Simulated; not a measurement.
# Sn_Si (−1) in a 108-atom cell of SiC (P6_3mc)

One charge state (−1) of a substitutional impurity in SiC (P6_3mc), run in a cell of 108 host atoms with 1 Si taken out and 1 Sn put in.

Program: an electronic-structure code. Level of theory: plane-wave PAW DFT, r2SCAN; relaxation and single points of a defect supercell at fixed charge in a uniform background. Results are calculated unless marked as measured.

## Step 1: Set-up

The cell holds 108 atoms: 53 Si, 54 C and 1 Sn. Its edges and angles: a = 9.236 Å, b = 9.236 Å, c = 15.108 Å, α = 90.0°, β = 90.0°, γ = 120.0°. It derives from SiC (space group P6_3mc). Nearest the centre at fractional (0.667, 0.667, 0.500): Sn101 at 0.00 Å, C71 at 1.89 Å, C107 at 1.89 Å, C59 at 1.89 Å, C104 at 1.89 Å, Si77 at 3.08 Å, Si53 at 3.08 Å, Si5 at 3.08 Å. The cell carries charge −1.

The host's dielectric constants go in as inputs: (7.09, 7.09, 7.35) for the electrons alone, (10.43, 10.43, 10.95) with the ions, computed on the host (DFPT, PBEsol, on the r2SCAN cell), and a cell off the functional's own equilibrium shifts the ionic part.

The cell's shortest repeat is 9.2 Å.

The run is spin-polarised, with the moment locked to 1 μB.

## Step 2: Relaxing the atoms, r2SCAN

Each atom starts 0.05 Å or so off its site in a random direction: a symmetric start keeps its symmetry, and would miss off-centre moves and Jahn–Teller distortions. Forces are taken at one point at (¼, ¼, ¼). The cell holds 1 electron more than the neutral one, with a uniform background that keeps it neutral on the whole. The electron count is odd, so at least one spin is unpaired; this run locks the moment at 1 μB.

The input, qm1_M1.relax/input.yaml:

```yaml
crystal:
  lattice:
    - [9.23599493, 0.0, 0.0]
    - [-4.61799746, 7.99860624, 0.0]
    - [0.0, 0.0, 15.1078644]
  atoms:
    - { symbol: Si, position: [0.11111111, 0.22222222, 0.8329854] }
    - { symbol: Si, position: [0.22222222, 0.11111111, 0.3329854] }
[... 2 atom lines left out ...]
    - { symbol: Si, position: [0.0, 0.0, 0.49972248] }
[... 2 atom lines left out ...]
    - { symbol: C, position: [0.0, 0.0, 0.37436694] }
[... 2 atom lines left out ...]
    - { symbol: C, position: [0.22222222, 0.11111111, 0.54152848] }
[... 2 atom lines left out ...]
    - { symbol: Si, position: [0.22222222, 0.44444444, 0.3329854] }
    - { symbol: Si, position: [0.22222222, 0.44444444, 0.66650102] }
[... 7 atom lines left out ...]
    - { symbol: C, position: [0.22222222, 0.44444444, 0.54152848] }
[... 5 atom lines left out ...]
    - { symbol: Si, position: [0.0, 0.66666667, 0.49972248] }
[... 2 atom lines left out ...]
    - { symbol: C, position: [0.0, 0.66666667, 0.37436694] }
    - { symbol: C, position: [0.11111111, 0.88888889, 0.70799668] }
[... 1 atom line left out ...]
    - { symbol: C, position: [0.22222222, 0.77777778, 0.54152848] }
[... 5 atom lines left out ...]
    - { symbol: Si, position: [0.33333333, 0.0, 0.49972248] }
[... 3 atom lines left out ...]
    - { symbol: C, position: [0.44444444, 0.22222222, 0.70799668] }
[... 1 atom line left out ...]
    - { symbol: C, position: [0.55555556, 0.11111111, 0.54152848] }
[... 2 atom lines left out ...]
    - { symbol: Si, position: [0.55555556, 0.44444444, 0.3329854] }
    - { symbol: Si, position: [0.55555556, 0.44444444, 0.66650102] }
[... 1 atom line left out ...]
    - { symbol: Si, position: [0.33333333, 0.33333333, 0.49972248] }
[... 2 atom lines left out ...]
    - { symbol: C, position: [0.33333333, 0.33333333, 0.37436694] }
    - { symbol: C, position: [0.44444444, 0.55555556, 0.70799668] }
    - { symbol: C, position: [0.55555556, 0.44444444, 0.20799668] }
    - { symbol: C, position: [0.55555556, 0.44444444, 0.54152848] }
[... 2 atom lines left out ...]
    - { symbol: Si, position: [0.55555556, 0.77777778, 0.3329854] }
    - { symbol: Si, position: [0.55555556, 0.77777778, 0.66650102] }
[... 1 atom line left out ...]
    - { symbol: Si, position: [0.33333333, 0.66666667, 0.49972248] }
[... 2 atom lines left out ...]
    - { symbol: C, position: [0.33333333, 0.66666667, 0.37436694] }
    - { symbol: C, position: [0.44444444, 0.88888889, 0.70799668] }
    - { symbol: C, position: [0.55555556, 0.77777778, 0.20799668] }
    - { symbol: C, position: [0.55555556, 0.77777778, 0.54152848] }
[... 2 atom lines left out ...]
    - { symbol: Si, position: [0.88888889, 0.11111111, 0.3329854] }
    - { symbol: Si, position: [0.88888889, 0.11111111, 0.66650102] }
[... 1 atom line left out ...]
    - { symbol: Si, position: [0.66666667, 0.0, 0.49972248] }
[... 2 atom lines left out ...]
    - { symbol: C, position: [0.66666667, 0.0, 0.37436694] }
[... 2 atom lines left out ...]
    - { symbol: C, position: [0.88888889, 0.11111111, 0.54152848] }
[... 2 atom lines left out ...]
    - { symbol: Si, position: [0.88888889, 0.44444444, 0.3329854] }
    - { symbol: Si, position: [0.88888889, 0.44444444, 0.66650102] }
[... 1 atom line left out ...]
    - { symbol: Si, position: [0.66666667, 0.33333333, 0.49972248] }
[... 2 atom lines left out ...]
    - { symbol: C, position: [0.66666667, 0.33333333, 0.37436694] }
    - { symbol: C, position: [0.77777778, 0.55555556, 0.70799668] }
[... 1 atom line left out ...]
    - { symbol: C, position: [0.88888889, 0.44444444, 0.54152848] }
[... 2 atom lines left out ...]
    - { symbol: Si, position: [0.88888889, 0.77777778, 0.3329854] }
    - { symbol: Si, position: [0.88888889, 0.77777778, 0.66650102] }
[... 1 atom line left out ...]
    - { symbol: Sn, position: [0.66666667, 0.66666667, 0.49972248] }
[... 2 atom lines left out ...]
    - { symbol: C, position: [0.66666667, 0.66666667, 0.37436694] }
    - { symbol: C, position: [0.77777778, 0.88888889, 0.70799668] }
    - { symbol: C, position: [0.88888889, 0.77777778, 0.20799668] }
    - { symbol: C, position: [0.88888889, 0.77777778, 0.54152848] }
    - { symbol: C, position: [0.77777778, 0.88888889, 0.04152848] }
  host:
    repeats: [3, 3, 1]
    atoms:
      - { symbol: Si, position: [0.33333333, 0.66666667, 0.8329854] }
      - { symbol: Si, position: [0.66666667, 0.33333333, 0.3329854] }
      # ... 10 more atoms of the perfect host
total_charge: -1
basis:
  ecutwfc: 500
  xc_grid: 2
hamiltonian:
  xc: r2scan
  pseudopotentials: { kind: paw, paw: { folder: soft_1 } }
kpoints:
  mp_grid: { grid: [1, 1, 1], shift: [0.25, 0.25, 0.25] }
magnetization:
  spin_polarized: true
  initial_magnetization: 1
  spin_locking: { lock_magnetization: hard }
scf:
  occupations: { method: fixed }
  max_iter: 80
output:
  forces: true
  charged_corrections:
    epsilon: [7.09, 7.09, 7.35]
    static_epsilon: [10.43, 10.43, 10.95]
    defect_position: [0.666667, 0.666667, 0.499722]
relax:
  f_tol: 0.02
  max_steps: 80
  random_displacement: { amplitude: 0.05, seed: 6512 }
checkpoint:
  write: "../qm1_M1.relax.run"
  compress: false
  write_wavefunctions: true
  write_every: 100000
```

On the command line:

```bash
$ dft run input.yaml --threads 4 --pin off --max-ram 15073MiB --backend cpu --events-out ev --progress --plain --runs-dir out
```

Numbers of over 12 decimals in the logs are rounded to 6 here.

What it wrote:

```text
[... repeated set-up lines and file paths are left out, and long positions are rounded to six places ...]
Warning: This run holds its total moment fixed (magnetization.spin_locking.lock_magnetization: hard) and mixes its density by anderson or broyden (scf.mixing.algorithm, typed or taken by auto). [...]
Engine: dft, aarch64-unknown-linux-gnu
Pseudopotentials: kind: paw
Pseudopotential: Si, paw, valence charge 4, recommended cutoff 500 eV (meta_gga), soft_1/Si.paw
Pseudopotential: C, paw, valence charge 4, recommended cutoff 500 eV (meta_gga), soft_1/C.paw
Pseudopotential: Sn, paw, valence charge 14, recommended cutoff 500 eV (meta_gga), soft_1/Sn.paw
Functional definition: r2SCAN
  parameter k0 = 0.174
  parameter k1 = 0.065
  parameter a1 = 4.9479
  exchange = r2scan_x(k0 = k0, k1 = k1, a1 = a1)
  correlation = r2scan_c
Crystal: 108 atoms, lattice volume = 1116.095 Å³
Basis set: ecut = 500 eV, 28399 PW (Γ), exchange–correlation on 144×144×240 points (8 copies of the dense FFT grid, shifted against one another)
Bands: 330, of which v1, the nominal top of the filled ones, is band 222 counted from 1 (221 counted from 0)
Symmetry: 1 space group operations
k-points: 1
Non-local potential: Si, projectors of the file, l = 0: 2, l = 1: 2, l = 2: 1
Non-local potential: C, projectors of the file, l = 0: 2, l = 1: 2, l = 2: 1
Non-local potential: Sn, projectors of the file, l = 0: 2, l = 1: 2, l = 2: 2, l = 3: 1
PAW form: soft (Blöchl's): semilocal exchange-correlation on the pseudo side does not see the compensation charge
PAW frozen core: Si, regenerated for the run's functional (the file was generated under x = pbe(κ = 0.804, μ = 0.219515), c = pbe(β = 0.066725))
PAW frozen core: C, regenerated for the run's functional (the file was generated under x = pbe(κ = 0.804, μ = 0.219515), c = pbe(β = 0.066725))
PAW frozen core: Sn, regenerated for the run's functional (the file was generated under x = pbe(κ = 0.804, μ = 0.219515), c = pbe(β = 0.066725))
PAW one-centre angular grid: Si, 302 points (default); XC on 160 Gauss nodes
PAW one-centre angular grid: C, 302 points (default); XC on 219 of its mesh's 2255 points in the sphere
PAW one-centre angular grid: Sn, 590 points (default); XC on 160 Gauss nodes
Initial density: superposition of atomic densities (chi_scale 0.1, normalization cell)
Starting moments: Σ|m| = 1 μB on 108 of 108 sites
Initial wavefunctions: pseudopotential atomic-orbital guess
Functional: x = r2scan, c = r2scan; τ floored in thin density (d = 2e-4 eV/Å³)
SCF iter   1: F=—  HF=-53586.476696 eV  |F-HF|=—  |Δ(HF+E_count)|=         —  Δρ=7.21e-2 (↑7.16e-2 ↓7.21e-2)  dr2=2.85e2  dr2_τ=7.58e0  dr2_m=3.94e-3  M=1.000 μB ∫|m|=1.001 μB  β_m=1.20  ethr=3.10e-3  ⟨swp⟩=5.0  Hψ=2250  notcnv=0  defer=208
preconditioner: auto → Resta (q_TF=auto, 2.339 Å⁻¹)  ε∞=3.8  [insulator: Δε(μ)=0.075 eV  Ē_g=14.052 eV  n_scr=244 (ndim 8)  ℏωp=23.4 eV  f_vac=0.000  ε∞_Penn≈3.8]
spin=Collinear: Resta preconditioning applied to the charge; magnetization (m = ρ↑ − ρ↓) channel mixes plain (no charge-response kernel on spin).
SCF iter   2: F=—  HF=-53530.181130 eV  |F-HF|=—  |Δ(HF+E_count)|=    5.63e1  Δρ=4.17e-2 (↑4.17e-2 ↓4.17e-2)  dr2=9.26e1  dr2_τ=3.88e-1  dr2_m=1.53e-4  M=1.000 μB ∫|m|=1.096 μB  β_m=1.20  ethr=3.10e-3  ⟨swp⟩=3.0  Hψ=1121  notcnv=0  defer=212  κ⁻¹=1.0e0(r=1)
SCF iter   3: F=—  HF=-53512.868870 eV  |F-HF|=—  |Δ(HF+E_count)|=    1.73e1  Δρ=1.57e-2 (↑1.57e-2 ↓1.57e-2)  dr2=7.61e0  dr2_τ=3.43e-2  dr2_m=7.48e-5  M=1.000 μB ∫|m|=1.176 μB  β_m=1.20  ethr=3.10e-3  ⟨swp⟩=3.0  Hψ=1009  notcnv=0  defer=212  κ⁻¹=6.2e-2(r=2)
SCF iter   4: F=—  HF=-53513.609706 eV  |F-HF|=—  |Δ(HF+E_count)|=   7.41e-1  Δρ=1.04e-2 (↑1.04e-2 ↓1.04e-2)  dr2=2.70e0  dr2_τ=1.48e-2  dr2_m=2.94e-5  M=1.000 μB ∫|m|=1.163 μB  β_m=1.20  ethr=1.72e-3  ⟨swp⟩=2.0  Hψ=931  notcnv=0  defer=213  κ⁻¹=3.3e-3(r=3)
SCF iter   5: F=—  HF=-53514.068693 eV  |F-HF|=—  |Δ(HF+E_count)|=   4.59e-1  Δρ=1.16e-3 (↑1.16e-3 ↓1.11e-3)  dr2=3.86e-2  dr2_τ=7.92e-4  dr2_m=1.09e-4  M=1.000 μB ∫|m|=1.139 μB  β_m=1.20  ethr=6.09e-4  ⟨swp⟩=3.0  Hψ=899  notcnv=0  defer=212  κ⁻¹=6.9e-5(r=4)
SCF iter   6: F=—  HF=-53514.071292 eV  |F-HF|=—  |Δ(HF+E_count)|=   2.60e-3  Δρ=6.85e-4 (↑6.59e-4 ↓6.85e-4)  dr2=1.42e-2  dr2_τ=9.14e-5  dr2_m=1.42e-5  M=1.000 μB ∫|m|=1.148 μB  β_m=1.20  ethr=8.72e-6  ⟨swp⟩=2.0  Hψ=781  notcnv=0  defer=213  κ⁻¹=2.6e-5(r=5)
SCF iter   7: F=—  HF=-53514.073475 eV  |F-HF|=—  |Δ(HF+E_count)|=   2.18e-3  Δρ=3.00e-4 (↑3.00e-4 ↓2.90e-4)  dr2=2.12e-3  dr2_τ=1.46e-5  dr2_m=1.26e-5  M=1.000 μB ∫|m|=1.151 μB  β_m=1.20  ethr=3.21e-6  ⟨swp⟩=3.0  Hψ=899  notcnv=0  defer=213  κ⁻¹=1.2e-5(r=6)
SCF iter   8: F=—  HF=-53514.073927 eV  |F-HF|=—  |Δ(HF+E_count)|=   4.51e-4  Δρ=1.46e-4 (↑1.40e-4 ↓1.46e-4)  dr2=7.86e-4  dr2_τ=3.60e-6  dr2_m=2.24e-6  M=1.000 μB ∫|m|=1.150 μB  β_m=1.20  ethr=4.77e-7  ⟨swp⟩=1.5  Hψ=823  notcnv=0  defer=211  κ⁻¹=1.5e-6(r=7)
SCF iter   9: F=—  HF=-53514.074154 eV  |F-HF|=—  |Δ(HF+E_count)|=   2.27e-4  Δρ=3.50e-5 (↑3.50e-5 ↓3.47e-5)  dr2=9.96e-5  dr2_τ=3.07e-7  dr2_m=2.49e-6  M=1.000 μB ∫|m|=1.148 μB  β_m=1.20  ethr=1.77e-7  ⟨swp⟩=2.0  Hψ=890  notcnv=0  defer=213  κ⁻¹=3.1e-7(r=8)
SCF iter  10: F=—  HF=-53514.074164 eV  |F-HF|=—  |Δ(HF+E_count)|=   9.97e-6  Δρ=2.26e-5 (↑2.26e-5 ↓2.19e-5)  dr2=3.57e-5  dr2_τ=1.14e-7  dr2_m=3.66e-7  M=1.000 μB ∫|m|=1.147 μB  β_m=1.20  ethr=2.25e-8  ⟨swp⟩=2.5  Hψ=833  notcnv=0  defer=213  κ⁻¹=7.6e-8(r=8)
SCF iter  11: F=—  HF=-53514.074154 eV  |F-HF|=—  |Δ(HF+E_count)|=   9.40e-6  Δρ=1.08e-5 (↑1.08e-5 ↓1.04e-5)  dr2=7.49e-6  dr2_τ=2.38e-8  dr2_m=1.38e-7  M=1.000 μB ∫|m|=1.148 μB  β_m=1.20  ethr=2.26e-9  ⟨swp⟩=2.5  Hψ=1889  notcnv=0  κ⁻¹=3.3e-7(r=8)
SCF iter  12: F=-53514.074153 eV  HF=-53514.074154 eV  |F-HF|=1.07e-6  |Δ(HF+E_count)|=   5.89e-7  Δρ=6.28e-6 (↑6.28e-6 ↓5.90e-6)  dr2=2.36e-6  dr2_τ=8.43e-9  dr2_m=3.42e-8  M=1.000 μB ∫|m|=1.148 μB  ethr=1.69e-9  ⟨swp⟩=3.0  Hψ=1395  notcnv=0
SCF 1 converged in 12 iterations: F = -53514.074153 eV  dr2 = 2.36e-6
  greatest PAW one-centre occupation: 0.991 electrons in one spin orbital (limit 2), on the Sn atom at site 100 (counted from 0), in its partial waves of l = 2
relax step   1: F+E_penalty+E_count = -53514.07415265 eV  Δ(F+E_penalty+E_count) = +0.000e0 eV  max|allowed force component| = 8.925e0 eV/Å  Δτ_max = 0.0000 Å  (12 SCF iters, dr2 threshold 1.00e-5 eV, accepted)
[... the SCF cycles and remarks between the steps are left out from here to the last step ...]
relax step   2: F+E_penalty+E_count = -53519.43096330 eV  Δ(F+E_penalty+E_count) = -5.357e0 eV  max|allowed force component| = 1.751e0 eV/Å  Δτ_max = 0.1968 Å  (9 SCF iters, dr2 threshold 1.00e-4 eV, accepted)
relax step   3: F+E_penalty+E_count = -53520.41861441 eV  Δ(F+E_penalty+E_count) = -9.877e-1 eV  max|allowed force component| = 1.859e-1 eV/Å  Δτ_max = 0.0596 Å  (9 SCF iters, dr2 threshold 1.00e-4 eV, accepted)
relax step   4: F+E_penalty+E_count = -53520.42097681 eV  Δ(F+E_penalty+E_count) = -2.362e-3 eV  max|allowed force component| = 2.386e-1 eV/Å  Δτ_max = 0.0231 Å  (9 SCF iters, dr2 threshold 2.16e-6 eV, accepted)
relax step   5: F+E_penalty+E_count = -53520.43009354 eV  Δ(F+E_penalty+E_count) = -9.117e-3 eV  max|allowed force component| = 1.621e-2 eV/Å  Δτ_max = 0.0180 Å  (7 SCF iters, dr2 threshold 3.56e-6 eV, accepted)
iter 1 solved again at ethr=3.55e-10 eV; its pass at ethr=3.10e-3 eV (dr2=1.57e-6 eV) is discarded
SCF iter   1: F=—  HF=-53520.430094 eV  |F-HF|=—  |Δ(HF+E_count)|=         —  Δρ=5.90e-6 (↑5.90e-6 ↓5.84e-6)  dr2=1.56e-6  dr2_τ=6.00e-9  dr2_m=1.27e-8  M=1.000 μB ∫|m|=1.143 μB  β_m=1.20  ethr=3.55e-10  ⟨swp⟩=1.0  Hψ=1486  notcnv=0  defer=211
SCF iter   2: F=—  HF=-53520.430094 eV  |F-HF|=—  |Δ(HF+E_count)|=   1.22e-7  Δρ=4.18e-6 (↑4.18e-6 ↓4.18e-6)  dr2=6.23e-7  dr2_τ=2.84e-9  dr2_m=5.92e-10  M=1.000 μB ∫|m|=1.143 μB  β_m=1.20  ethr=3.53e-10  ⟨swp⟩=2.0  Hψ=615  notcnv=0  defer=211  κ⁻¹=1.0e0(r=1)
SCF iter   3: F=—  HF=-53520.430094 eV  |F-HF|=—  |Δ(HF+E_count)|=   1.98e-7  Δρ=1.94e-6 (↑1.92e-6 ↓1.94e-6)  dr2=1.70e-7  dr2_τ=6.73e-10  dr2_m=1.17e-9  M=1.000 μB ∫|m|=1.143 μB  β_m=1.20  ethr=1.41e-10  ⟨swp⟩=2.5  Hψ=747  notcnv=0  defer=211  κ⁻¹=1.3e-2(r=2)
SCF iter   4: F=-53520.430094 eV  HF=-53520.430094 eV  |F-HF|=4.96e-8  |Δ(HF+E_count)|=   2.76e-8  Δρ=1.53e-6 (↑1.53e-6 ↓1.52e-6)  dr2=6.70e-8  dr2_τ=4.00e-10  dr2_m=2.68e-10  M=1.000 μB ∫|m|=1.143 μB  ethr=2.26e-11  ⟨swp⟩=3.0  Hψ=1535  notcnv=0
SCF 6 converged in 4 iterations: F = -53520.430094 eV  dr2 = 6.70e-8
relax step   6: F+E_penalty+E_count = -53520.43009423 eV  Δ(F+E_penalty+E_count) = -6.944e-7 eV  max|allowed force component| = 1.612e-2 eV/Å  Δτ_max = 0.0000 Å  (4 SCF iters, accepted)
NSCF: frozen V_eff on 1 k-points
the band table was solved once a step of the walk had ended and its energy, with any forces and stress, was formed, with the checks that follow a solve (3538 applications of the Hamiltonian). They found nothing against the state; [...]
iter 1 solved again at ethr=1.51e-11 eV; its pass at ethr=3.10e-3 eV (dr2=6.69e-8 eV) is discarded
SCF iter   1: F=—  HF=-53520.430094 eV  |F-HF|=—  |Δ(HF+E_count)|=         —  Δρ=1.53e-6 (↑1.53e-6 ↓1.51e-6)  dr2=6.69e-8  dr2_τ=4.00e-10  dr2_m=2.68e-10  M=1.000 μB ∫|m|=1.143 μB  β_m=1.20  ethr=1.51e-11  ⟨swp⟩=1.0  Hψ=1834  notcnv=0
SCF iter   2: F=-53520.430094 eV  HF=-53520.430094 eV  |F-HF|=2.95e-8  |Δ(HF+E_count)|=   2.32e-8  Δρ=1.17e-6 (↑1.17e-6 ↓1.16e-6)  dr2=4.20e-8  dr2_τ=2.23e-10  dr2_m=2.44e-11  M=1.000 μB ∫|m|=1.143 μB  ethr=1.51e-11  ⟨swp⟩=2.0  Hψ=1111  notcnv=0
SCF 7 converged in 2 iterations: F = -53520.430094 eV  dr2 = 4.20e-8
NSCF: frozen V_eff on 1 k-points
the band table was solved once a step of the walk had ended and its energy, with any forces and stress, was formed, with the checks that follow a solve (2127 applications of the Hamiltonian). They found nothing against the state; [...]
SCF converged after 2 iterations
Stability not checked: this state was not tested for a lower state beside it, because the mixer in use, unlike msr1, does not test its closes by its own steps (another_mixer; see scf.mixing.algorithm and scf.lower_state_search)
Magnetization: 1.0000 μB (222.0000 up, 221.0000 down)
Absolute magnetization: 1.1475 μB (∫|ρ↑−ρ↓|, with the PAW one-centre terms)
Spin contamination: 0.0007 ħ² per cell (⟨S²⟩ above its minimum at these occupations)
Per-site moments (μB) at R_I (Å): [(0.00133223, 0.775925), (0.00205148, 0.776157), (0.00277477, 0.776564), [... 105 left out ...]
Free energy (F): -53520.430094 eV
Harris-Foulkes:  -53520.430094 eV  (|F-HF|=2.95e-8)
Internal energy: -53520.430094 eV  (E = F + TS)
E sigma→0 (E₀):  -53520.430094 eV
Fermi energy:    12.302942 (↑ 12.302942, ↓ 9.304216) eV
--- Per-component energies (eV) ---
  E_band       = 1326.621454
  E_kinetic    = 7370.428529
  E_local      = -6578.744919  (includes V_loc(G=0)·N_el)
  E_nonlocal   = 2510.135386
  E_hartree    = 2492.688360
  E_xc         = -5556.563704
  E_vxc        = -6418.935394  (∫ρ·V_xc dr)
  E_paw        = -37355.054850  (= ΣΔE_a)
  E_vpaw       = -842.047057  (= ΣTr[D̂ρ^β])
  E_aug_tail   = 0.000886  (compensation charges beyond the density's cutoff)
  E_vtau       = 300.407700  (kinetic-family band-sum trace: ∫τ·v_τ [+ j·A + Jᵃ·Aᵃ] dr)
  E_ewald      = -16398.666360
  E_core_change = -4.653423  (= ΣΔE_core)
  E_smearing   = -0.000000  (= −TS)
  E_closure    = 0.000000  (closes the sum)
  E_deformation_potential = -18.252410  (in the stress; not in F)
  Σ components = -53520.430094   (vs F -53520.430094, Δ=0.00e0)
--- Forces (eV/Å), atoms counted from 1 ---
  atom   1  Si     0.00572091    -0.00535119     0.00039227
  atom   2  Si    -0.01393048     0.00777404     0.00024758
  [... 2 atoms left out ...]
  atom   5  Si    -0.00581675    -0.00239276    -0.00358229
  [... 47 atoms left out ...]
  atom  53  Si    -0.00322015     0.00318660    -0.00502094
  [... 5 atoms left out ...]
  atom  59  C     -0.00095486     0.00569562     0.00203899
  [... 5 atoms left out ...]
  atom  65  Si     0.00672172    -0.00490096    -0.00007860
  [... 5 atoms left out ...]
  atom  71  C     -0.00667140     0.00468044     0.00448300
  [... 5 atoms left out ...]
  atom  77  Si     0.00833546    -0.00583571     0.00105806
  [... 11 atoms left out ...]
  atom  89  Si    -0.00467249     0.00716938     0.00246716
  [... 11 atoms left out ...]
  atom 101  Sn     0.01277475    -0.00206030    -0.00976647
  [... 2 atoms left out ...]
  atom 104  C      0.00508105    -0.00356638     0.00436336
  [... 2 atoms left out ...]
  atom 107  C     -0.00397627    -0.00178077     0.00125100
  [... 1 atom left out ...]
  max |Σ_I F_I| component: 5.14e-2 eV/Å
--- Charged-cell corrections in eV (Makov–Payne, q = -1.000 e, ε = [10.430, 10.430, 10.950]) ---
  F (periodic)     = -53520.430094  (uncorrected; the corrections below are reported, never added to it)
  E_corr1          = +0.166523  (monopole, q²α_M/2ε̄L, of the cell on which ε is isotropic)
  F Makov-Payne    = -53520.263572  (F + E_corr1; no measured alignment; for a localised charge, not one spread in a band: unchecked)
  no potential alignment in this run, which stands beside a crystal: run the host's input off dft write-host-input, and read the two finished runs by dft place-levels (neither reads a slab, a wire or a sheet, whose cell leaves a vacuum)
--- Band table (eV) ---
  k-point 0 ↑: bands = ["-11.7222", "-11.7152", "-11.7071", "-11.5405", [... 322 left out ...] "18.2805", "18.3117", "18.3457", "18.3637"]
  k-point 0 ↓: bands = ["-11.7211", "-11.7125", "-11.7060", "-11.5388", [... 322 left out ...] "18.2980", "18.3313", "18.3657", "18.3849"]
--- Relaxed structure (6 steps of the walk, 6 accepted, 0 SCFs on fresh bases) ---
  F+E_penalty+E_count = -53520.43009423 eV   max|allowed force component| = 1.612e-2 eV/Å
  atoms:
    - { symbol: Si, position: [0.111569, 0.221210, 0.832591] }
    - { symbol: Si, position: [0.220447, 0.111677, 0.332259] }
    [... 2 atoms left out ...]
    - { symbol: Si, position: [0.002521, 0.003025, 0.499750] }
    [... 47 atoms left out ...]
    - { symbol: Si, position: [0.329106, 0.329655, 0.499740] }
    [... 5 atoms left out ...]
    - { symbol: C, position: [0.542437, 0.421768, 0.545945] }
    [... 5 atoms left out ...]
    - { symbol: Si, position: [0.329741, 0.668235, 0.499820] }
    [... 5 atoms left out ...]
    - { symbol: C, position: [0.544194, 0.788383, 0.546046] }
    [... 5 atoms left out ...]
    - { symbol: Si, position: [0.664159, 0.002685, 0.499849] }
    [... 11 atoms left out ...]
    - { symbol: Si, position: [0.663620, 0.329203, 0.499896] }
    [... 11 atoms left out ...]
    - { symbol: Sn, position: [0.665698, 0.666363, 0.498922] }
    [... 2 atoms left out ...]
    - { symbol: C, position: [0.664551, 0.667461, 0.360746] }
    [... 2 atoms left out ...]
    - { symbol: C, position: [0.910327, 0.789627, 0.545963] }
    [... 1 atom left out ...]
```

Wall time 8 min (4 threads of Arm Neoverse V1, shared host); peak memory 5.4 GiB; 32 min of CPU time.

(Part 1 of 2 ends here.)

[Logs are printed without paths, hosts, clocks, repeated set-up lines and the standing remarks that a program may print on its own settings, such as how far it seeks lower states.]

[Hosts, paths, dates, database ids (printed as entryN), source tags and the programs' standing remarks are cut or masked in the printed files.]

[A defect's name tells the site on which it was built; relaxed atoms can leave that site.]

[For some hosts the program warned that the k-mesh of the response run may be too coarse for force constants and the static dielectric constant; such warnings are not shown here.]
